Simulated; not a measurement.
# Magnetic state of Ti2FeS4 (Heideite) from several starts, part 2 of 4

A self-consistent run ends on one state, which hangs on the start. Several orders of Ti2FeS4 (Heideite) are therefore started and their energies compared.

Plane-wave spin-polarised DFT; first run at PBEsol with U = 4.5 eV on Fe d and U = 3 eV on Ti d; each input names its own settings.

So far, largest site moment (μB): step 2 (order 1, typed as ferro +++) 3.48.

The database entry behind the starting cell has ideal inner coordinates that were not refined, so it need not match the best structure at ambient conditions.

### Step 3. Start 2: antiferro q=(0,1/2,0) +−+−+−

Level of this step: PBEsol with U = 3 eV on Ti d and U = 4.5 eV on Fe d; plane-wave spin-polarised DFT, collinear, default PAW files, self-consistent single point.

Wavevectors q are in fractions of the reciprocal vectors of the first cell as typed.

Opposed moments come next; the k mesh has the same density, so that energies compare.

The shells start from the occupation matrices of the lowest run so far, in the hope that the orders share one orbital state.

The cell is doubled to 14 atoms to hold this order.

Contents of input.yaml:

```yaml
crystal:
  lattice:
    - [6.6697945058, -1.7185, 0.0]
    - [13.3395890116, 3.437, 0.0]
    - [-2.6473131945, 0.0, 5.3319735418]
  atoms:
    - { symbol: Ti, position: [0.25, 0.125, 0.25], spin: 1.0 }
    - { symbol: Ti, position: [0.25, 0.625, 0.25], spin: -1.0 }
    - { symbol: Ti, position: [0.75, 0.375, 0.75], spin: 1.0 }
    - { symbol: Ti, position: [0.75, 0.875, 0.75], spin: -1.0 }
    - { symbol: Fe, position: [0.0, 0.0, 0.0], spin: 4.0 }
    - { symbol: Fe, position: [0.0, 0.5, 0.0], spin: -4.0 }
    - { symbol: S, position: [0.375, 0.1875, 0.04167] }
    - { symbol: S, position: [0.375, 0.6875, 0.04167] }
    - { symbol: S, position: [0.625, 0.3125, 0.95833] }
    - { symbol: S, position: [0.625, 0.8125, 0.95833] }
    - { symbol: S, position: [0.875, 0.4375, 0.54167] }
    - { symbol: S, position: [0.875, 0.9375, 0.54167] }
    - { symbol: S, position: [0.125, 0.0625, 0.45833] }
    - { symbol: S, position: [0.125, 0.5625, 0.45833] }
magnetization:
  spin_polarized: true
kpoints:
  mp_grid: { grid: [8, 4, 6] }
hamiltonian:
  xc: pbesol
  hubbard:
    occupation_matrices:
      a0_more:
        matrix:
          - [0.6632, 0.0159, 0.1836, 0.0393, 0.301]
          - [0.0159, 0.2447, 0.0369, 0.089, 0.0275]
          - [0.1836, 0.0369, 0.3206, 0.029, 0.0203]
          - [0.0393, 0.089, 0.029, 0.2353, 0.0615]
          - [0.301, 0.0275, 0.0203, 0.0615, 0.4034]
      a0_less:
        matrix:
          - [0.0842, -0.0223, -0.0025, -0.0253, -0.0091]
          - [-0.0223, 0.1823, 0.0065, 0.0756, -0.0026]
          - [-0.0025, 0.0065, 0.2085, 0.0024, -0.0741]
          - [-0.0253, 0.0756, 0.0024, 0.1731, -0.0008]
          - [-0.0091, -0.0026, -0.0741, -0.0008, 0.1299]
      a1_more:
        matrix:
          - [0.6632, 0.0159, -0.1836, 0.0393, -0.301]
          - [0.0159, 0.2447, -0.0369, 0.089, -0.0275]
          - [-0.1836, -0.0369, 0.3206, -0.029, 0.0203]
          - [0.0393, 0.089, -0.029, 0.2353, -0.0615]
          - [-0.301, -0.0275, 0.0203, -0.0615, 0.4034]
      a1_less:
        matrix:
          - [0.0842, -0.0223, 0.0025, -0.0253, 0.0091]
          - [-0.0223, 0.1823, -0.0065, 0.0756, 0.0026]
          - [0.0025, -0.0065, 0.2085, -0.0024, -0.0741]
          - [-0.0253, 0.0756, -0.0024, 0.1731, 0.0008]
          - [0.0091, 0.0026, -0.0741, 0.0008, 0.1299]
      a2_more:
        matrix:
          - [0.9889, 0.0019, 0.0, 0.0012, 0.0]
          - [0.0019, 0.992, 0.0, 0.0051, 0.0]
          - [0.0, 0.0, 0.9963, 0.0, -0.0004]
          - [0.0012, 0.0051, 0.0, 0.9885, 0.0]
          - [0.0, 0.0, -0.0004, 0.0, 0.9871]
      a2_less:
        matrix:
          - [0.1868, -0.0082, 0.0, -0.0563, 0.0]
          - [-0.0082, 0.1807, 0.0, -0.3171, 0.0]
          - [0.0, 0.0, 0.0447, 0.0, 0.0238]
          - [-0.0563, -0.3171, 0.0, 0.8194, 0.0]
          - [0.0, 0.0, 0.0238, 0.0, 0.1421]
    sites:
      - { site: 0, l: d, u_eff: 3.0, starting_ns: [{ spin: up, occupation_matrix: a0_more }, { spin: down, occupation_matrix: a0_less }] }
      - { site: 1, l: d, u_eff: 3.0, starting_ns: [{ spin: up, occupation_matrix: a0_less }, { spin: down, occupation_matrix: a0_more }] }
      - { site: 2, l: d, u_eff: 3.0, starting_ns: [{ spin: up, occupation_matrix: a1_more }, { spin: down, occupation_matrix: a1_less }] }
      - { site: 3, l: d, u_eff: 3.0, starting_ns: [{ spin: up, occupation_matrix: a1_less }, { spin: down, occupation_matrix: a1_more }] }
      - { site: 4, l: d, u_eff: 4.5, starting_ns: [{ spin: up, occupation_matrix: a2_more }, { spin: down, occupation_matrix: a2_less }] }
      - { site: 5, l: d, u_eff: 4.5, starting_ns: [{ spin: up, occupation_matrix: a2_less }, { spin: down, occupation_matrix: a2_more }] }
scf:
  occupations: { method: fermi_dirac, width: 0.02 }
  lower_state_search: "off"
checkpoint:
  write: ground.run
  compress: false
  write_wavefunctions: false
  write_every: 100000
```

Started as:

```sh
dft run input.yaml --threads 8 --pin off --max-ram 15360MiB --backend cpu --events-out ev --progress --plain --runs-dir out
```

Numbers of over 12 decimals in the logs are rounded to 6 here.

Log:

```text
[...]
Crystal: 14 atoms, lattice volume = 244.461 Å³
Basis set: ecut = 420 eV, 4729 PW (Γ), FFT grids on a1, −2a1+a2, a3
Bands: 84, of which v1, the nominal top of the filled ones, is band 64 counted from 1 (63 counted from 0)
Symmetry: 1 space group operations
[...]
k-points: 100 of 192 (time reversal used)
[...]
Starting moments: Σ|m| = 12 μB on 6 of 14 sites
Starting magnetic order: antiferromagnet; a translation exchanges its spin sublattices: spin-degenerate at every k-point
[...]
SCF iter   1: F=—  HF=-25879.671327 eV  |F-HF|=—  |Δ(HF+E_count)|=         —  Δρ=4.95e-2 (↑4.95e-2 ↓4.95e-2)  dr2=5.50e1  dr2_m=1.09e0  M=0.000 μB ∫|m|=12.533 μB  β_m=1.00  ethr=3.10e-3  ⟨swp⟩=6.0  Hψ=30342  notcnv=0  defer=437
[...]
SCF iter  38: F=-25873.861461 eV  HF=-25873.861460 eV  |F-HF|=6.14e-8  |Δ(HF+E_count)|=   4.21e-7  Δρ=4.02e-6 (↑4.02e-6 ↓4.02e-6)  dr2=3.48e-8  dr2_m=1.71e-8  M=0.000 μB ∫|m|=11.371 μB  ethr=3.54e-11  ⟨swp⟩=3.1  Hψ=21610  notcnv=0
SCF 1 converged in 38 iterations: F = -25873.861461 eV  dr2 = 3.48e-8
[...]
SCF converged after 38 iterations
Magnetization: 0.0000 μB (64.0000 up, 64.0000 down)
Absolute magnetization: 11.3547 μB (∫|ρ↑−ρ↓|, with the PAW one-centre terms)
[...]
Per-site moments (μB) at R_I (Å): [(0.727058, 1.023607), (-0.727058, 1.023607), (0.750575, 1.023607), (-0.750575, 1.023607), (3.444701, 1.024051), (-3.444701, 1.024051), (-0.00990012, 1.023607), (0.00990012, 1.023607), (-0.00169431, 1.023607), (0.00169431, 1.023607), (-0.040544, 1.023607), (0.040544, 1.023607), (0.020811, 1.023607), (-0.020811, 1.023607)]
Free energy (F): -25873.861461 eV
[...]
Internal energy: -25873.861461 eV  (E = F + TS)
E sigma→0 (E₀):  -25873.861461 eV
Fermi energy:    10.034875 eV
[...]
--- Specified on-site occupations, and those of the state reported ---
  electrons in the specified blocks: 23.2338 specified, 23.2976 found
  site 5 (l=d) ↑: largest change of an orbital's occupation 0.1426; electrons 1.3737 specified, 1.4021 found; spectral distance 0.0253
  site 4 (l=d) ↓: largest change of an orbital's occupation 0.1426; electrons 1.3737 specified, 1.4021 found; spectral distance 0.0253
[...]
and 4 further, of a largest change up to 0.0272
Occupation matrices written to <dir>
```

Run time: 1.8 min. Hardware: 8 threads of Intel Xeon at 2.70GHz, shared host; peak memory 3.3 GiB.

Site moment by atom:

| atom | site moment (μB) |
| --- | --- |
| Ti1 | 0.73 |
| Ti2 | -0.73 |
| Ti3 | 0.75 |
| Ti4 | -0.75 |
| Fe5 | 3.44 |
| Fe6 | -3.44 |
| S7 | -0.01 |
| S8 | 0.01 |
| S9 | 0.00 |
| S10 | 0.00 |
| S11 | -0.04 |
| S12 | 0.04 |
| S13 | 0.02 |
| S14 | -0.02 |

The run ends antiferromagnetic, with moments up to 3.44 μB, 5.33 meV an atom below the first run in free energy.

### Step 4. Start 3: antiferro q=(0,1/2,1/2) +−−++−

The density is converged from the given moments; the state reached depends on that start.

The shells start from the occupation matrices of the lowest run so far, in the hope that the orders share one orbital state.

The cell is doubled to 14 atoms to hold this order.

This run holds the same structure in another cell (c 5.953 → 6.897 Å, α 115.5 → 51.2°, β 115.5 → 59.8°).

Contents of input.yaml:

```yaml
crystal:
  lattice:
    - [6.6697945058, -1.7185, 0.0]
    - [13.3395890116, 3.437, 0.0]
    - [4.0224813113, 1.7185, 5.3319735418]
  atoms:
    - { symbol: Ti, position: [0.25, 0.0, 0.25], spin: 1.0 }
    - { symbol: Ti, position: [0.25, 0.5, 0.25], spin: -1.0 }
    - { symbol: Ti, position: [0.75, 0.0, 0.75], spin: -1.0 }
    - { symbol: Ti, position: [0.75, 0.5, 0.75], spin: 1.0 }
    - { symbol: Fe, position: [0.0, 0.0, 0.0], spin: 4.0 }
    - { symbol: Fe, position: [0.0, 0.5, 0.0], spin: -4.0 }
    - { symbol: S, position: [0.375, 0.166665, 0.04167] }
    - { symbol: S, position: [0.375, 0.666665, 0.04167] }
    - { symbol: S, position: [0.625, 0.833335, 0.95833] }
    - { symbol: S, position: [0.625, 0.333335, 0.95833] }
    - { symbol: S, position: [0.875, 0.166665, 0.54167] }
    - { symbol: S, position: [0.875, 0.666665, 0.54167] }
    - { symbol: S, position: [0.125, 0.833335, 0.45833] }
    - { symbol: S, position: [0.125, 0.333335, 0.45833] }
magnetization:
  spin_polarized: true
kpoints:
  mp_grid: { grid: [8, 5, 5] }
hamiltonian:
  xc: pbesol
  hubbard:
    occupation_matrices:
      a0_more:
        matrix:
          - [0.7166, 0.0152, 0.1733, 0.0616, 0.2795]
          - [0.0152, 0.2184, 0.0305, 0.0969, 0.0243]
          - [0.1733, 0.0305, 0.29, 0.0263, -0.0049]
          - [0.0616, 0.0969, 0.0263, 0.232, 0.0601]
          - [0.2795, 0.0243, -0.0049, 0.0601, 0.3256]
      a0_less:
        matrix:
          - [0.0975, -0.0241, -0.0018, -0.0309, -0.015]
          - [-0.0241, 0.2045, 0.0068, 0.0705, -0.0059]
          - [-0.0018, 0.0068, 0.2246, 0.0041, -0.0759]
          - [-0.0309, 0.0705, 0.0041, 0.1905, -0.0018]
          - [-0.015, -0.0059, -0.0759, -0.0018, 0.1494]
      a1_more:
        matrix:
          - [0.7002, -0.0032, -0.1677, 0.0743, -0.2896]
          - [-0.0032, 0.2164, -0.0215, 0.09, -0.0089]
          - [-0.1677, -0.0215, 0.3018, -0.0341, 0.0081]
          - [0.0743, 0.09, -0.0341, 0.2379, -0.073]
          - [-0.2896, -0.0089, 0.0081, -0.073, 0.3436]
      a1_less:
        matrix:
          - [0.0947, -0.0298, -0.0003, -0.0288, 0.0151]
          - [-0.0298, 0.2047, -0.0099, 0.0746, 0.0049]
          - [-0.0003, -0.0099, 0.2135, -0.0013, -0.0804]
          - [-0.0288, 0.0746, -0.0013, 0.1831, -0.0004]
          - [0.0151, 0.0049, -0.0804, -0.0004, 0.1528]
      a2_more:
        matrix:
          - [0.9876, 0.0015, 0.0001, 0.0018, -0.0004]
          - [0.0015, 0.9922, 0.0001, 0.0051, 0.0001]
          - [0.0001, 0.0001, 0.9961, -0.0004, -0.0008]
          - [0.0018, 0.0051, -0.0004, 0.9874, 0.0]
          - [-0.0004, 0.0001, -0.0008, 0.0, 0.9856]
      a2_less:
        matrix:
          - [0.2095, -0.0226, 0.0011, -0.0284, 0.0028]
          - [-0.0226, 0.1125, -0.0145, -0.2226, 0.0045]
          - [0.0011, -0.0145, 0.0491, 0.0645, 0.0195]
          - [-0.0284, -0.2226, 0.0645, 0.891, -0.0019]
          - [0.0028, 0.0045, 0.0195, -0.0019, 0.14]
    sites:
      - { site: 0, l: d, u_eff: 3.0, starting_ns: [{ spin: up, occupation_matrix: a0_more }, { spin: down, occupation_matrix: a0_less }] }
      - { site: 1, l: d, u_eff: 3.0, starting_ns: [{ spin: up, occupation_matrix: a0_less }, { spin: down, occupation_matrix: a0_more }] }
      - { site: 2, l: d, u_eff: 3.0, starting_ns: [{ spin: up, occupation_matrix: a1_less }, { spin: down, occupation_matrix: a1_more }] }
      - { site: 3, l: d, u_eff: 3.0, starting_ns: [{ spin: up, occupation_matrix: a1_more }, { spin: down, occupation_matrix: a1_less }] }
      - { site: 4, l: d, u_eff: 4.5, starting_ns: [{ spin: up, occupation_matrix: a2_more }, { spin: down, occupation_matrix: a2_less }] }
      - { site: 5, l: d, u_eff: 4.5, starting_ns: [{ spin: up, occupation_matrix: a2_less }, { spin: down, occupation_matrix: a2_more }] }
scf:
  occupations: { method: fermi_dirac, width: 0.02 }
  lower_state_search: "off"
checkpoint:
  write: ground.run
  compress: false
  write_wavefunctions: false
  write_every: 100000
```

Log:

```text
[...]
Crystal: 14 atoms, lattice volume = 244.461 Å³
Basis set: ecut = 420 eV, 4757 PW (Γ), FFT grids on a1−a3, −a1+a2−a3, a1
Bands: 84, of which v1, the nominal top of the filled ones, is band 64 counted from 1 (63 counted from 0)
Symmetry: 1 space group operations
[...]
k-points: 101 of 200 (time reversal used)
[...]
Free energy (F): -25873.886999 eV
[...]
Internal energy: -25873.886999 eV  (E = F + TS)
E sigma→0 (E₀):  -25873.886999 eV
Entropy (-TS):   -0.000000 eV (-0.000 meV/atom)
Fermi energy:    9.944311 eV
[...]
--- Specified on-site occupations, and those of the state reported ---
  electrons in the specified blocks: 23.2976 specified, 23.3140 found
[...]
and 4 further, of a largest change up to 0.0157
Occupation matrices written to <dir>
[key lines of the parts left out:]
SCF converged after 47 iterations
Magnetization: 0.0000 μB (64.0000 up, 64.0000 down)
```

Wall time 2.1 min (8 threads); peak memory 3.4 GiB; 16 min of CPU time.

Site moment by atom:

| atom | site moment (μB) |
| --- | --- |
| Ti1 | 0.71 |
| Ti2 | -0.71 |
| Ti3 | -0.77 |
| Ti4 | 0.77 |
| Fe5 | 3.43 |
| Fe6 | -3.43 |
| S7 | -0.01 |
| S8 | 0.01 |
| S9 | 0.00 |
| S10 | 0.00 |
| S11 | 0.03 |
| S12 | -0.03 |
| S13 | 0.02 |
| S14 | -0.02 |

The run ends antiferromagnetic, with moments up to 3.43 μB, 7.16 meV an atom below the first run in free energy.

### Step 5. Start 4: antiferro q=(0,0,1/2) +−+−+−

To compare like with like, the orbital state of the lowest run so far is carried over.

The cell is doubled to 14 atoms to hold this order.

This run holds the same structure in another cell (b 13.775 → 6.888 Å, c 6.897 → 11.906 Å, α 51.2 → 115.5°, β 59.8 → 115.5°).

Contents of input.yaml:

```yaml
crystal:
  lattice:
    - [6.6697945058, -1.7185, 0.0]
    - [6.6697945058, 1.7185, 0.0]
    - [-5.294626389, 0.0, 10.6639470836]
  atoms:
    - { symbol: Ti, position: [0.25, 0.25, 0.125], spin: 1.0 }
    - { symbol: Ti, position: [0.25, 0.25, 0.625], spin: -1.0 }
    - { symbol: Ti, position: [0.75, 0.75, 0.375], spin: 1.0 }
    - { symbol: Ti, position: [0.75, 0.75, 0.875], spin: -1.0 }
    - { symbol: Fe, position: [0.0, 0.0, 0.0], spin: 4.0 }
    - { symbol: Fe, position: [0.0, 0.0, 0.5], spin: -4.0 }
    - { symbol: S, position: [0.375, 0.375, 0.020835] }
    - { symbol: S, position: [0.375, 0.375, 0.520835] }
    - { symbol: S, position: [0.625, 0.625, 0.479165] }
    - { symbol: S, position: [0.625, 0.625, 0.979165] }
    - { symbol: S, position: [0.875, 0.875, 0.270835] }
    - { symbol: S, position: [0.875, 0.875, 0.770835] }
    - { symbol: S, position: [0.125, 0.125, 0.229165] }
    - { symbol: S, position: [0.125, 0.125, 0.729165] }
magnetization:
  spin_polarized: true
kpoints:
  mp_grid: { grid: [8, 8, 3] }
hamiltonian:
  xc: pbesol
  hubbard:
    occupation_matrices:
      a0_more:
        matrix:
          - [0.6004, -0.0188, 0.1873, 0.0727, 0.3196]
          - [-0.0188, 0.2201, 0.0226, 0.0958, 0.0128]
          - [0.1873, 0.0226, 0.315, 0.0493, 0.0422]
          - [0.0727, 0.0958, 0.0493, 0.2251, 0.0689]
          - [0.3196, 0.0128, 0.0422, 0.0689, 0.4115]
      a0_less:
        matrix:
          - [0.1011, -0.0245, -0.0033, -0.0326, -0.0163]
          - [-0.0245, 0.2053, 0.0085, 0.0699, -0.0052]
          - [-0.0033, 0.0085, 0.2259, -0.0048, -0.0788]
          - [-0.0326, 0.0699, -0.0048, 0.1936, 0.0092]
          - [-0.0163, -0.0052, -0.0788, 0.0092, 0.1481]
      a1_more:
        matrix:
          - [0.7353, 0.0019, -0.1552, 0.0866, -0.2712]
          - [0.0019, 0.2159, -0.0256, 0.0871, -0.0055]
          - [-0.1552, -0.0256, 0.2869, -0.0352, -0.0152]
          - [0.0866, 0.0871, -0.0352, 0.2527, -0.0715]
          - [-0.2712, -0.0055, -0.0152, -0.0715, 0.3246]
      a1_less:
        matrix:
          - [0.0912, -0.0312, 0.0044, -0.0253, 0.0103]
          - [-0.0312, 0.2058, -0.0038, 0.0767, 0.0007]
          - [0.0044, -0.0038, 0.2139, 0.0023, -0.0762]
          - [-0.0253, 0.0767, 0.0023, 0.1782, 0.0006]
          - [0.0103, 0.0007, -0.0762, 0.0006, 0.1463]
      a2_more:
        matrix:
          - [0.9876, 0.002, 0.0001, 0.0013, -0.0002]
          - [0.002, 0.9918, 0.0, 0.0049, 0.0]
          - [0.0001, 0.0, 0.996, 0.0, -0.0009]
          - [0.0013, 0.0049, 0.0, 0.9872, -0.0001]
          - [-0.0002, 0.0, -0.0009, -0.0001, 0.9851]
      a2_less:
        matrix:
          - [0.2115, -0.0391, -0.0016, -0.0252, 0.0027]
          - [-0.0391, 0.0872, 0.0008, -0.1399, 0.0016]
          - [-0.0016, 0.0008, 0.0429, -0.0029, 0.016]
          - [-0.0252, -0.1399, -0.0029, 0.9352, 0.0019]
          - [0.0027, 0.0016, 0.016, 0.0019, 0.1356]
    sites:
      - { site: 0, l: d, u_eff: 3.0, starting_ns: [{ spin: up, occupation_matrix: a0_more }, { spin: down, occupation_matrix: a0_less }] }
      - { site: 1, l: d, u_eff: 3.0, starting_ns: [{ spin: up, occupation_matrix: a0_less }, { spin: down, occupation_matrix: a0_more }] }
      - { site: 2, l: d, u_eff: 3.0, starting_ns: [{ spin: up, occupation_matrix: a1_more }, { spin: down, occupation_matrix: a1_less }] }
      - { site: 3, l: d, u_eff: 3.0, starting_ns: [{ spin: up, occupation_matrix: a1_less }, { spin: down, occupation_matrix: a1_more }] }
      - { site: 4, l: d, u_eff: 4.5, starting_ns: [{ spin: up, occupation_matrix: a2_more }, { spin: down, occupation_matrix: a2_less }] }
      - { site: 5, l: d, u_eff: 4.5, starting_ns: [{ spin: up, occupation_matrix: a2_less }, { spin: down, occupation_matrix: a2_more }] }
scf:
  occupations: { method: fermi_dirac, width: 0.02 }
  lower_state_search: "off"
checkpoint:
  write: ground.run
  compress: false
  write_wavefunctions: false
  write_every: 100000
```

Log:

```text
Warning: crystal.symmetry: narrowed to the stabiliser of the occupation matrices — unitary ops 2 → 1, anti-unitary 2 → 1; lowered by the specified shells (site 0, l: d), (site 1, l: d), (site 2, l: d), (site 3, l: d), (site 4, l: d), (site 5, l: d); largest admitted image defect 4.4e-16, smallest excluded 6.4e-1 — at a splitting's scale: the group the occupation matrices' own texture admits
[...]
Free energy (F): -25873.919155 eV
[...]
Internal energy: -25873.919155 eV  (E = F + TS)
E sigma→0 (E₀):  -25873.919155 eV
Fermi energy:    10.038865 eV
[...]
--- Specified on-site occupations, and those of the state reported ---
  electrons in the specified blocks: 23.3140 specified, 23.3130 found
[...]
and 4 further, of a largest change up to 0.0206
Occupation matrices written to <dir>
[key lines of the parts left out:]
SCF converged after 47 iterations
Magnetization: 0.0000 μB (64.0000 up, 64.0000 down)
```

Wall time 2.2 min (8 threads); peak memory 3.4 GiB; 16 min of CPU time.

The run ends antiferromagnetic, with moments up to 3.44 μB, 9.45 meV an atom below the first run in free energy.

(Continued in part 3 of 4.)

[Logs and program files are shortened in this print: banners, set-up blocks, solver, clock and traceback lines can be left out without a mark of their own.]

[Logs are printed without paths, hosts, clocks, repeated set-up lines and the standing remarks that a program may print on its own settings, such as how far it seeks lower states.]

[Hosts, paths, dates, database ids (printed as entryN), source tags and the programs' standing remarks are cut or masked in the printed files.]

[Where a cell is said to come from a database of computed structures, the database is the Materials Project.]
